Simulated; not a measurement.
# AcCl3 (P6_3/m): the host for defect calculations

Aim: the runs on the perfect crystal AcCl3 (P6_3/m) that a defect calculation needs first.

Calculated with an electronic-structure code; plane-wave PAW DFT, PBEsol; single point of the host's primitive cell on a dense mesh, in the first sound run; inputs show where later runs differ.

## 1. Set-up

The structure is hexagonal, space group P6_3/m (No. 176). The conventional cell has a = 7.604 Å, b = 7.604 Å, c = 4.497 Å, α = 90.00°, β = 90.00°, γ = 120.00°. Nearest to Ac lie 9 Cl at 3.00 to 3.01 Å. Nearest to Cl lie 3 Ac at 3.00 to 3.01 Å. Farther neighbours and most contacts between anions are not listed.

## 2. Primitive cell on a dense mesh

A dense mesh gives the host's converged energy, against which the supercell's sampling is tested.

The input, dense/input.yaml:

```yaml
crystal:
  lattice:
    - [7.6036447171, 2.85e-08, 0.0]
    - [-3.8018223833, 6.5849494721, 0.0]
    - [0.0, 0.0, 4.4970231466]
  atoms:
    - { symbol: Ac, position: [0.6666666667, 0.3333333333, 0.75] }
    - { symbol: Ac, position: [0.3333333333, 0.6666666667, 0.25] }
    - { symbol: Cl, position: [0.6105440348, 0.6967917353, 0.75] }
    - { symbol: Cl, position: [0.9137522995, 0.6105440348, 0.25] }
    - { symbol: Cl, position: [0.3894559652, 0.3032082647, 0.25] }
    - { symbol: Cl, position: [0.0862477005, 0.3894559652, 0.75] }
    - { symbol: Cl, position: [0.3032082647, 0.9137522995, 0.75] }
    - { symbol: Cl, position: [0.6967917353, 0.0862477005, 0.25] }
basis:
  ecutwfc: 420
  xc_grid: 2
hamiltonian:
  xc: pbesol
kpoints:
  mp_grid: { grid: [4, 4, 6] }
scf:
  occupations: { method: fermi_dirac, width: 0.01 }
  max_iter: 80
```

On the command line:

```console
$ dft run input.yaml --threads 4 --pin off --max-ram 7536MiB --backend cpu --events-out ev --progress --plain --runs-dir out
```

Numbers of over 12 decimals in the logs are rounded to 6 here.

Log:

```text
Warning: basis.ecutwfc = 420 eV is below the records' recommended 590 eV, and the density's cutoff is lower with it unless basis.ecutrho_ratio is high enough to keep the records' density cutoff: compare with a run at a higher cutoff
Engine: dft, aarch64-unknown-linux-gnu
Pseudopotentials: kind: paw
Pseudopotential: Ac, paw, valence charge 21, recommended cutoff 590 eV (normal), Ac.paw
Pseudopotential: Cl, paw, valence charge 7, recommended cutoff 420 eV (normal), Cl.paw
Functional definition: PBEsol
  exchange = pbesol_x
  correlation = pbesol_c
Crystal: 8 atoms, lattice volume = 225.164 Å³
Basis set: ecut = 420 eV, 4461 PW (Γ), exchange–correlation on 120×120×72 points (8 copies of the dense FFT grid, shifted against one another)
Bands: 50, of which v1, the nominal top of the filled ones, is band 42 counted from 1 (41 counted from 0)
Symmetry: 12 space group operations
Space group: P63/m (ITA 176), of the structure as read, at distance tolerance 6.1e-5 Å
k-points: 16 of 96
Non-local potential: Ac, projectors of the file, l = 0: 3, l = 1: 3, l = 2: 3, l = 3: 3
Non-local potential: Cl, projectors of the file, l = 0: 2, l = 1: 2, l = 2: 2
PAW form: soft (Blöchl's): semilocal exchange-correlation on the pseudo side does not see the compensation charge
PAW frozen core: Ac, regenerated for the run's functional, and the local potential with it (the file was generated under x = pbe(κ = 0.804, μ = 0.219515), c = pbe(β = 0.066725))
PAW frozen core: Cl, regenerated for the run's functional, and the local potential with it (the file was generated under x = pbe(κ = 0.804, μ = 0.219515), c = pbe(β = 0.066725))
PAW one-centre angular grid: Ac, 590 points (default); XC on 64 Gauss nodes
PAW one-centre angular grid: Cl, 110 points (default); XC on 64 Gauss nodes
Initial density: superposition of atomic densities (chi_scale 0.1, normalization cell, long waves kept (reshape's long-wave potential 0.07 eV rms))
Initial wavefunctions: pseudopotential atomic-orbital guess
Functional: x = pbesol(κ = 0.804, μ = 0.123457), c = pbesol(β = 0.046)
SCF iter   1: F=—  HF=-38110.554216 eV  |F-HF|=—  |Δ(HF+E_count)|=         —  Δρ=7.29e-2  dr2=3.34e1  ethr=3.10e-3  ⟨swp⟩=18.1  Hψ=5641  notcnv=0
preconditioner: auto → Resta (q_TF=auto, 2.315 Å⁻¹)  ε∞=4.9  [insulator: Δε(μ)=2.311 eV  Ē_g=9.655 eV  σ=0.010 eV  W_gap=1.00  n_scr=44 (ndim 8)  ℏωp=19.2 eV  f_vac=0.090  D(μ)=0.00/eV (n_scr^D=0)  ε∞_Penn≈4.9  vacuum switching on, ρ_ref=6.8e-3 e/Å³]
SCF iter   2: F=—  HF=-38102.298049 eV  |F-HF|=—  |Δ(HF+E_count)|=    8.26e0  Δρ=2.01e-2  dr2=2.40e0  ethr=3.10e-3  ⟨swp⟩=8.6  Hψ=2946  notcnv=0  defer=60
SCF iter   3: F=—  HF=-38101.608384 eV  |F-HF|=—  |Δ(HF+E_count)|=   6.90e-1  Δρ=9.91e-3  dr2=4.63e-1  ethr=2.85e-3  ⟨swp⟩=7.1  Hψ=1573  notcnv=0  defer=46
automatic band count: iteration 3 solves 49 bands in place of 50: the levels show a gap, and the empty bands left out lie too high to hold charge; the band table lists the bands solved (type scf.n_extra_bands for more)
SCF iter   4: F=—  HF=-38101.587269 eV  |F-HF|=—  |Δ(HF+E_count)|=   2.11e-2  Δρ=2.30e-3  dr2=1.23e-2  ethr=5.51e-4  ⟨swp⟩=7.2  Hψ=1771  notcnv=0  defer=49
SCF iter   5: F=—  HF=-38101.628370 eV  |F-HF|=—  |Δ(HF+E_count)|=   4.11e-2  Δρ=6.25e-4  dr2=1.20e-3  ethr=1.47e-5  ⟨swp⟩=5.9  Hψ=1414  notcnv=0  defer=40
automatic band count: iteration 5 solves 48 bands in place of 49: the levels show a gap, and the empty bands left out lie too high to hold charge; the band table lists the bands solved (type scf.n_extra_bands for more)
SCF iter   6: F=—  HF=-38101.636715 eV  |F-HF|=—  |Δ(HF+E_count)|=   8.35e-3  Δρ=1.55e-4  dr2=8.53e-5  ethr=1.43e-6  ⟨swp⟩=4.5  Hψ=1300  notcnv=0  defer=34
SCF iter   7: F=—  HF=-38101.638871 eV  |F-HF|=—  |Δ(HF+E_count)|=   2.16e-3  Δρ=4.76e-5  dr2=4.87e-6  ethr=1.02e-7  ⟨swp⟩=3.4  Hψ=1397  notcnv=0  defer=32
SCF iter   8: F=—  HF=-38101.639273 eV  |F-HF|=—  |Δ(HF+E_count)|=   4.02e-4  Δρ=1.12e-5  dr2=5.67e-7  ethr=5.80e-9  ⟨swp⟩=2.8  Hψ=1256  notcnv=0  defer=31
SCF iter   9: F=-38101.639279 eV  HF=-38101.639279 eV  |F-HF|=1.17e-7  |Δ(HF+E_count)|=   6.09e-6  Δρ=2.49e-6  dr2=2.35e-8  ethr=2.68e-10  ⟨swp⟩=3.0  Hψ=1794  notcnv=0
SCF 1 converged in 9 iterations: F = -38101.639279 eV  dr2 = 2.35e-8
  greatest PAW one-centre occupation: 0.994 electrons in one spin orbital (limit 2), on the Ac atom at site 1 (counted from 0), in its partial waves of l = 2
SCF converged after 9 iterations
Free energy (F): -38101.639279 eV
Harris-Foulkes:  -38101.639279 eV  (|F-HF|=1.17e-7)
Internal energy: -38101.639279 eV  (E = F + TS)
E sigma→0 (E₀):  -38101.639279 eV
Fermi energy:    7.347718 eV
--- Per-component energies (eV) ---
  E_band       = -1515.478439
  E_kinetic    = 1762.313061
  E_local      = -9889.258690  (includes V_loc(G=0)·N_el)
  E_nonlocal   = 1443.195033
  E_hartree    = 3602.504925
  E_xc         = -1865.978793
  E_vxc        = -1179.226285  (∫ρ·V_xc dr)
  E_paw        = -26808.121339  (= ΣΔE_a)
  E_vpaw       = -857.645821  (= ΣTr[D̂ρ^β])
  E_aug_tail   = 0.142710  (compensation charges beyond the density's cutoff)
  E_ewald      = -6347.382396
  E_core_change = 0.946210  (= ΣΔE_core)
  E_smearing   = -0.000000  (= −TS)
  E_closure    = -0.000000  (closes the sum)
  Σ components = -38101.639279   (vs F -38101.639279, Δ=0.00e0)
```

It took 3 s on 4 threads of Arm Neoverse V2, shared host; peak memory 0.96 GiB.

Reading the cycles: dr2 is the Hartree energy of the density residual (eV), the measure of convergence; HF is the Harris–Foulkes estimate of the energy, which meets the free energy F at convergence.

## 3. Self-consistent run

This step: plane-wave PAW DFT, PBEsol; single point of the defect-free supercell, a test of its k-points.

System of this step: AcCl3 (P6_3/m). The cell holds 48 atoms: 12 Ac and 36 Cl. Its edges and angles: a = 13.170 Å, b = 13.170 Å, c = 8.994 Å, α = 90.0°, β = 90.0°, γ = 120.0°.

The input, pristine.sampling/input.yaml:

```yaml
crystal:
  lattice:
    - [11.405467051, 6.5849495292, 0.0]
    - [-11.4054671004, 6.5849494436, 0.0]
    - [0.0, 0.0, 8.9940462931]
  atoms:
    - { symbol: Ac, position: [0.0, 0.3333333333, 0.375] }
    - { symbol: Ac, position: [0.3333333333, 0.0, 0.375] }
    - { symbol: Ac, position: [0.6666666667, 0.6666666666, 0.375] }
    - { symbol: Ac, position: [0.0, 0.6666666667, 0.125] }
    - { symbol: Ac, position: [0.3333333333, 0.3333333334, 0.125] }
    - { symbol: Ac, position: [0.6666666667, 0.0, 0.125] }
    - { symbol: Cl, position: [0.1024452567, 0.5943464786, 0.375] }
    - { symbol: Cl, position: [0.4357785901, 0.2610131452, 0.375] }
    - { symbol: Cl, position: [0.7691119234, 0.9276798119, 0.375] }
    - { symbol: Cl, position: [0.1747654448, 0.4357785901, 0.125] }
    - { symbol: Cl, position: [0.5080987782, 0.1024452567, 0.125] }
    - { symbol: Cl, position: [0.8414321115, 0.7691119234, 0.125] }
    - { symbol: Cl, position: [0.2308880766, 0.0723201881, 0.125] }
    - { symbol: Cl, position: [0.5642214099, 0.7389868548, 0.125] }
    - { symbol: Cl, position: [0.8975547433, 0.4056535214, 0.125] }
    - { symbol: Cl, position: [0.1585678885, 0.2308880766, 0.375] }
    - { symbol: Cl, position: [0.4919012218, 0.8975547433, 0.375] }
    - { symbol: Cl, position: [0.8252345552, 0.5642214099, 0.375] }
    - { symbol: Cl, position: [0.0723201881, 0.8414321115, 0.375] }
    - { symbol: Cl, position: [0.4056535214, 0.5080987782, 0.375] }
    - { symbol: Cl, position: [0.7389868548, 0.1747654448, 0.375] }
    - { symbol: Cl, position: [0.2610131452, 0.8252345552, 0.125] }
    - { symbol: Cl, position: [0.5943464786, 0.4919012218, 0.125] }
    - { symbol: Cl, position: [0.9276798119, 0.1585678885, 0.125] }
    - { symbol: Ac, position: [0.0, 0.3333333333, 0.875] }
    - { symbol: Ac, position: [0.3333333333, 0.0, 0.875] }
    - { symbol: Ac, position: [0.6666666667, 0.6666666666, 0.875] }
    - { symbol: Ac, position: [0.0, 0.6666666667, 0.625] }
    - { symbol: Ac, position: [0.3333333333, 0.3333333334, 0.625] }
    - { symbol: Ac, position: [0.6666666667, 0.0, 0.625] }
    - { symbol: Cl, position: [0.1024452567, 0.5943464786, 0.875] }
    - { symbol: Cl, position: [0.4357785901, 0.2610131452, 0.875] }
    - { symbol: Cl, position: [0.7691119234, 0.9276798119, 0.875] }
    - { symbol: Cl, position: [0.1747654448, 0.4357785901, 0.625] }
    - { symbol: Cl, position: [0.5080987782, 0.1024452567, 0.625] }
    - { symbol: Cl, position: [0.8414321115, 0.7691119234, 0.625] }
    - { symbol: Cl, position: [0.2308880766, 0.0723201881, 0.625] }
    - { symbol: Cl, position: [0.5642214099, 0.7389868548, 0.625] }
    - { symbol: Cl, position: [0.8975547433, 0.4056535214, 0.625] }
    - { symbol: Cl, position: [0.1585678885, 0.2308880766, 0.875] }
    - { symbol: Cl, position: [0.4919012218, 0.8975547433, 0.875] }
    - { symbol: Cl, position: [0.8252345552, 0.5642214099, 0.875] }
    - { symbol: Cl, position: [0.0723201881, 0.8414321115, 0.875] }
    - { symbol: Cl, position: [0.4056535214, 0.5080987782, 0.875] }
    - { symbol: Cl, position: [0.7389868548, 0.1747654448, 0.875] }
    - { symbol: Cl, position: [0.2610131452, 0.8252345552, 0.625] }
    - { symbol: Cl, position: [0.5943464786, 0.4919012218, 0.625] }
    - { symbol: Cl, position: [0.9276798119, 0.1585678885, 0.625] }
basis:
  ecutwfc: 420
  xc_grid: 2
hamiltonian:
  xc: pbesol
kpoints:
  mp_grid: { grid: [1, 1, 1], shift: [0.25, 0.25, 0.25] }
scf:
  occupations: { method: fermi_dirac, width: 0.01 }
  max_iter: 80
```

Log:

```text
[...]
Crystal: 48 atoms, lattice volume = 1350.985 Å³
Basis set: ecut = 420 eV, 26359 PW (Γ), exchange–correlation on 200×200×144 points (8 copies of the dense FFT grid, shifted against one another)
Bands: 300, of which v1, the nominal top of the filled ones, is band 252 counted from 1 (251 counted from 0)
Symmetry: 12 space group operations
k-points: 1
[...]
SCF iter   1: F=—  HF=-228663.315399 eV  |F-HF|=—  |Δ(HF+E_count)|=         —  Δρ=7.27e-2  dr2=1.99e2  ethr=3.10e-3  ⟨swp⟩=17.0  Hψ=2137  notcnv=0
[...]
SCF iter  10: F=-228609.835551 eV  HF=-228609.835551 eV  |F-HF|=1.88e-7  |Δ(HF+E_count)|=   9.11e-7  Δρ=6.11e-7  dr2=5.75e-9  ethr=8.84e-11  ⟨swp⟩=1.0  Hψ=724  notcnv=0
SCF 1 converged in 10 iterations: F = -228609.835551 eV  dr2 = 5.75e-9
[...]
SCF converged after 10 iterations
Free energy (F): -228609.835551 eV
[...]
Internal energy: -228609.835551 eV  (E = F + TS)
E sigma→0 (E₀):  -228609.835551 eV
Fermi energy:    7.466033 eV
[...]
```

The job ended after 15 s (4 threads; peak memory 3.4 GiB; 56 s of CPU time).

This step gave:

```
energy over dense mesh : 2.58e-6 eV/atom
```

## 4. Defect free supercell relaxed from its symmetric sites

This cell, the one that will hold the defects, is built from the relaxed host. Its coarser k-points can move the atoms a little, so it is relaxed from the symmetric sites, as the reference for the test of stability.

This step: plane-wave PAW DFT, PBEsol; relaxation of the defect-free supercell from its symmetric sites.

pristine.symmetric/input.yaml, as its differences from pristine.sampling/input.yaml of step 3:

```diff
@@ -64 +64,12 @@
   max_iter: 80
+output:
+  forces: true
+relax:
+  f_tol: 0.01
+  max_steps: 60
+  escape_saddle: false
+checkpoint:
+  write: "../pristine.symmetric.run"
+  compress: false
+  write_wavefunctions: false
+  write_every: 100000
```

Log:

```text
[... repeated set-up lines and file paths are left out, and long positions are rounded to six places ...]
[...]
Crystal: 48 atoms, lattice volume = 1350.985 Å³
Basis set: ecut = 420 eV, 26359 PW (Γ), exchange–correlation on 200×200×144 points (8 copies of the dense FFT grid, shifted against one another)
Bands: 303, of which v1, the nominal top of the filled ones, is band 252 counted from 1 (251 counted from 0)
Symmetry: 12 space group operations
k-points: 1
[...]
SCF iter   1: F=—  HF=-228663.300745 eV  |F-HF|=—  |Δ(HF+E_count)|=         —  Δρ=7.27e-2  dr2=1.99e2  ethr=3.10e-3  ⟨swp⟩=16.0  Hψ=2151  notcnv=0
[...]
SCF iter   9: F=-228609.835551 eV  HF=-228609.835550 eV  |F-HF|=1.23e-6  |Δ(HF+E_count)|=   5.66e-5  Δρ=3.89e-6  dr2=2.02e-7  ethr=4.96e-10  ⟨swp⟩=4.0  Hψ=944  notcnv=0
SCF 1 converged in 9 iterations: F = -228609.835551 eV  dr2 = 2.02e-7
[...]
relax step   1: F+E_penalty+E_count = -228609.83555120 eV  Δ(F+E_penalty+E_count) = +0.000e0 eV  max|allowed force component| = 1.749e-3 eV/Å  Δτ_max = 0.0000 Å  (9 SCF iters, dr2 threshold 2.50e-6 eV, accepted)
[...]
iter 1 solved again at ethr=3.97e-11 eV; its pass at ethr=3.10e-3 eV (dr2=2.00e-7 eV) is discarded
[...]
SCF iter   2: F=-228609.835551 eV  HF=-228609.835550 eV  |F-HF|=1.11e-6  |Δ(HF+E_count)|=   5.50e-6  Δρ=2.00e-6  dr2=6.83e-8  ethr=1.98e-11  ⟨swp⟩=1.0  Hψ=862  notcnv=0
SCF 2 converged in 2 iterations: F = -228609.835551 eV  dr2 = 6.83e-8
relax step   2: F+E_penalty+E_count = -228609.83555123 eV  Δ(F+E_penalty+E_count) = -3.239e-8 eV  max|allowed force component| = 1.725e-3 eV/Å  Δτ_max = 0.0000 Å  (2 SCF iters, accepted)
SCF converged after 2 iterations
Free energy (F): -228609.835551 eV
[...]
Internal energy: -228609.835551 eV  (E = F + TS)
E sigma→0 (E₀):  -228609.835551 eV
Fermi energy:    7.466017 eV
[...]
--- Forces (eV/Å), atoms counted from 1 ---
  atom   1  Ac    -0.00001855    -0.00172467     0.00026323
  atom   2  Ac    -0.00001855    -0.00172467     0.00026323
  atom   3  Ac    -0.00001855    -0.00172467     0.00026323
  atom   4  Ac     0.00001855     0.00172467    -0.00026323
  atom   5  Ac     0.00001855     0.00172467    -0.00026323
  atom   6  Ac     0.00001855     0.00172467    -0.00026323
  atom   7  Cl    -0.00025339     0.00066702     0.00058492
  atom   8  Cl    -0.00025339     0.00066702     0.00058492
  atom   9  Cl    -0.00025339     0.00066702     0.00058492
  atom  10  Cl    -0.00040646     0.00040854    -0.00054760
  atom  11  Cl    -0.00040646     0.00040854    -0.00054760
  atom  12  Cl    -0.00040646     0.00040854    -0.00054760
  atom  13  Cl     0.00025339    -0.00066702    -0.00058492
  atom  14  Cl     0.00025339    -0.00066702    -0.00058492
  atom  15  Cl     0.00025339    -0.00066702    -0.00058492
  atom  16  Cl     0.00040646    -0.00040854     0.00054760
  atom  17  Cl     0.00040646    -0.00040854     0.00054760
  atom  18  Cl     0.00040646    -0.00040854     0.00054760
  atom  19  Cl     0.00028203    -0.00077598     0.00040237
  atom  20  Cl     0.00028203    -0.00077598     0.00040237
  atom  21  Cl     0.00028203    -0.00077598     0.00040237
  atom  22  Cl    -0.00028203     0.00077598    -0.00040237
  atom  23  Cl    -0.00028203     0.00077598    -0.00040237
  atom  24  Cl    -0.00028203     0.00077598    -0.00040237
  atom  25  Ac    -0.00001855    -0.00172467     0.00026323
  atom  26  Ac    -0.00001855    -0.00172467     0.00026323
  atom  27  Ac    -0.00001855    -0.00172467     0.00026323
  atom  28  Ac     0.00001855     0.00172467    -0.00026323
  atom  29  Ac     0.00001855     0.00172467    -0.00026323
  atom  30  Ac     0.00001855     0.00172467    -0.00026323
  atom  31  Cl    -0.00025339     0.00066702     0.00058492
  atom  32  Cl    -0.00025339     0.00066702     0.00058492
  atom  33  Cl    -0.00025339     0.00066702     0.00058492
  atom  34  Cl    -0.00040646     0.00040854    -0.00054760
  atom  35  Cl    -0.00040646     0.00040854    -0.00054760
  atom  36  Cl    -0.00040646     0.00040854    -0.00054760
  atom  37  Cl     0.00025339    -0.00066702    -0.00058492
  atom  38  Cl     0.00025339    -0.00066702    -0.00058492
  atom  39  Cl     0.00025339    -0.00066702    -0.00058492
  atom  40  Cl     0.00040646    -0.00040854     0.00054760
  atom  41  Cl     0.00040646    -0.00040854     0.00054760
  atom  42  Cl     0.00040646    -0.00040854     0.00054760
  atom  43  Cl     0.00028203    -0.00077598     0.00040237
  atom  44  Cl     0.00028203    -0.00077598     0.00040237
  atom  45  Cl     0.00028203    -0.00077598     0.00040237
  atom  46  Cl    -0.00028203     0.00077598    -0.00040237
  atom  47  Cl    -0.00028203     0.00077598    -0.00040237
  atom  48  Cl    -0.00028203     0.00077598    -0.00040237
  max |Σ_I F_I| component: 6.51e-19 eV/Å
--- Relaxed structure (2 steps of the walk, 2 accepted, 0 SCFs on fresh bases) ---
  F+E_penalty+E_count = -228609.83555123 eV   max|allowed force component| = 1.725e-3 eV/Å
  atoms:
    - { symbol: Ac, position: [0.0, 0.333333, 0.375] }
    - { symbol: Ac, position: [0.333333, 0.0, 0.375] }
    - { symbol: Ac, position: [0.666667, 0.666667, 0.375] }
    - { symbol: Ac, position: [0.0, 0.666667, 0.125000] }
    - { symbol: Ac, position: [0.333333, 0.333333, 0.125000] }
    - { symbol: Ac, position: [0.666667, 0.0, 0.125000] }
    - { symbol: Cl, position: [0.102445, 0.594346, 0.375] }
    - { symbol: Cl, position: [0.435779, 0.261013, 0.375] }
    - { symbol: Cl, position: [0.769112, 0.927680, 0.375] }
    - { symbol: Cl, position: [0.174765, 0.435779, 0.125000] }
    - { symbol: Cl, position: [0.508099, 0.102445, 0.125000] }
    - { symbol: Cl, position: [0.8414321115, 0.769112, 0.125000] }
    - { symbol: Cl, position: [0.2308880766, 0.072320, 0.125000] }
    - { symbol: Cl, position: [0.564221, 0.738987, 0.125000] }
    - { symbol: Cl, position: [0.897555, 0.405654, 0.125000] }
    - { symbol: Cl, position: [0.158568, 0.230888, 0.375] }
    - { symbol: Cl, position: [0.491901, 0.897555, 0.375] }
    - { symbol: Cl, position: [0.825235, 0.564221, 0.375] }
    - { symbol: Cl, position: [0.072320, 0.841432, 0.375] }
    - { symbol: Cl, position: [0.405654, 0.508099, 0.375] }
    - { symbol: Cl, position: [0.738987, 0.174765, 0.375] }
    - { symbol: Cl, position: [0.261013, 0.825235, 0.125000] }
    - { symbol: Cl, position: [0.594346, 0.491901, 0.125000] }
    - { symbol: Cl, position: [0.9276798119, 0.158568, 0.125000] }
    - { symbol: Ac, position: [0.0, 0.333333, 0.875000] }
    - { symbol: Ac, position: [0.333333, 0.0, 0.875000] }
    - { symbol: Ac, position: [0.666667, 0.666667, 0.875000] }
    - { symbol: Ac, position: [0.0, 0.666667, 0.625000] }
    - { symbol: Ac, position: [0.333333, 0.333333, 0.625000] }
    - { symbol: Ac, position: [0.666667, 0.0, 0.625000] }
    - { symbol: Cl, position: [0.102445, 0.594346, 0.875000] }
    - { symbol: Cl, position: [0.435779, 0.261013, 0.875000] }
    - { symbol: Cl, position: [0.769112, 0.927680, 0.875000] }
    - { symbol: Cl, position: [0.174765, 0.435779, 0.625000] }
    - { symbol: Cl, position: [0.508099, 0.102445, 0.625000] }
    - { symbol: Cl, position: [0.8414321115, 0.769112, 0.625000] }
    - { symbol: Cl, position: [0.2308880766, 0.072320, 0.625000] }
    - { symbol: Cl, position: [0.564221, 0.738987, 0.625000] }
    - { symbol: Cl, position: [0.897555, 0.405654, 0.625000] }
    - { symbol: Cl, position: [0.158568, 0.230888, 0.875000] }
    - { symbol: Cl, position: [0.491901, 0.897555, 0.875000] }
    - { symbol: Cl, position: [0.825235, 0.564221, 0.875000] }
    - { symbol: Cl, position: [0.072320, 0.841432, 0.875000] }
    - { symbol: Cl, position: [0.405654, 0.508099, 0.875000] }
    - { symbol: Cl, position: [0.738987, 0.174765, 0.875000] }
    - { symbol: Cl, position: [0.261013, 0.825235, 0.625000] }
    - { symbol: Cl, position: [0.594346, 0.491901, 0.625000] }
    - { symbol: Cl, position: [0.9276798119, 0.158568, 0.625000] }
```

The job ended after 17 s (4 threads; peak memory 3.4 GiB).

Hardly anything moved in the relaxation; the energy changed by under 0.2 meV an atom.

[end of part 1 of 2]

[Logs are printed without paths, hosts, clocks, repeated set-up lines and the standing remarks that a program may print on its own settings, such as how far it seeks lower states.]

[Hosts, paths, dates, database ids (printed as entryN), source tags and the programs' standing remarks are cut or masked in the printed files.]

[Runs of the host that timed out are not shown.]

[For some hosts the program warned that the k-mesh of the response run may be too coarse for force constants and the static dielectric constant; such warnings are not always shown.]
